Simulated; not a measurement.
Records of electronic-structure calculations.

### Relaxing fluorite-type NbH2, an end member of the NbH2–ScH2 series (96 atoms)

The cell holds 96 atoms: 32 Nb and 64 H. Cell: a = 9.126 Å, b = 9.126 Å, c = 9.126 Å, α = 90.0°, β = 90.0°, γ = 90.0°. It derives from NbH2 (fluorite-type), repeated 2×2×2. fluorite-type NbH2, 2 x 2 x 2 conventional cells, 0 of 32 Nb sites given to Sc at random (x = 0.000), lattice by Vegard's rule (a = 4.563 A); every coordinate displaced by a Gaussian of 0.02 A; then relaxed.

```
method                          : Kohn-Sham DFT, LDA, PAW (set soft_2), plane waves
program                         : unnamed code
settings of one run             : cutoff 420 eV, 2×2×2 k-mesh, Fermi-Dirac occupations, smearing width 0.05 eV
cost                            : 2 runs, 3.6 min in all on 4 threads of Arm Neoverse V2, shared host (the runs of this entry)
energy change in the relaxation : -3.81 meV/atom
r.m.s. displacement             : 0.034 Å
largest displacement            : 0.07 Å
free energy per atom            : -1491.6101 eV/atom
density                         : 6.636 g/cm³
pressure                        : -7.921 GPa
r.m.s. force component          : 0.00268 eV/Å
wall time of the 2 DFT runs     : 3.6 min
```

Relaxation lowers the energy by 3.81 meV/atom and moves atoms by 0.034 Å r.m.s. By the final cutoffs no bond was broken or made. The r.m.s. move is of the size of the random displacements put into the start (0.035 Å r.m.s. in three dimensions). From the first step to the last the energy fell by 0.366 eV, and the largest move was 0.07 Å (H44).

[Logs are printed without paths, hosts, clocks, repeated set-up lines and the standing remarks that a program may print on its own settings, such as how far it seeks lower states.]

[Hosts, paths, dates, database ids (printed as entryN), source tags and the programs' standing remarks are cut or masked in the printed files.]
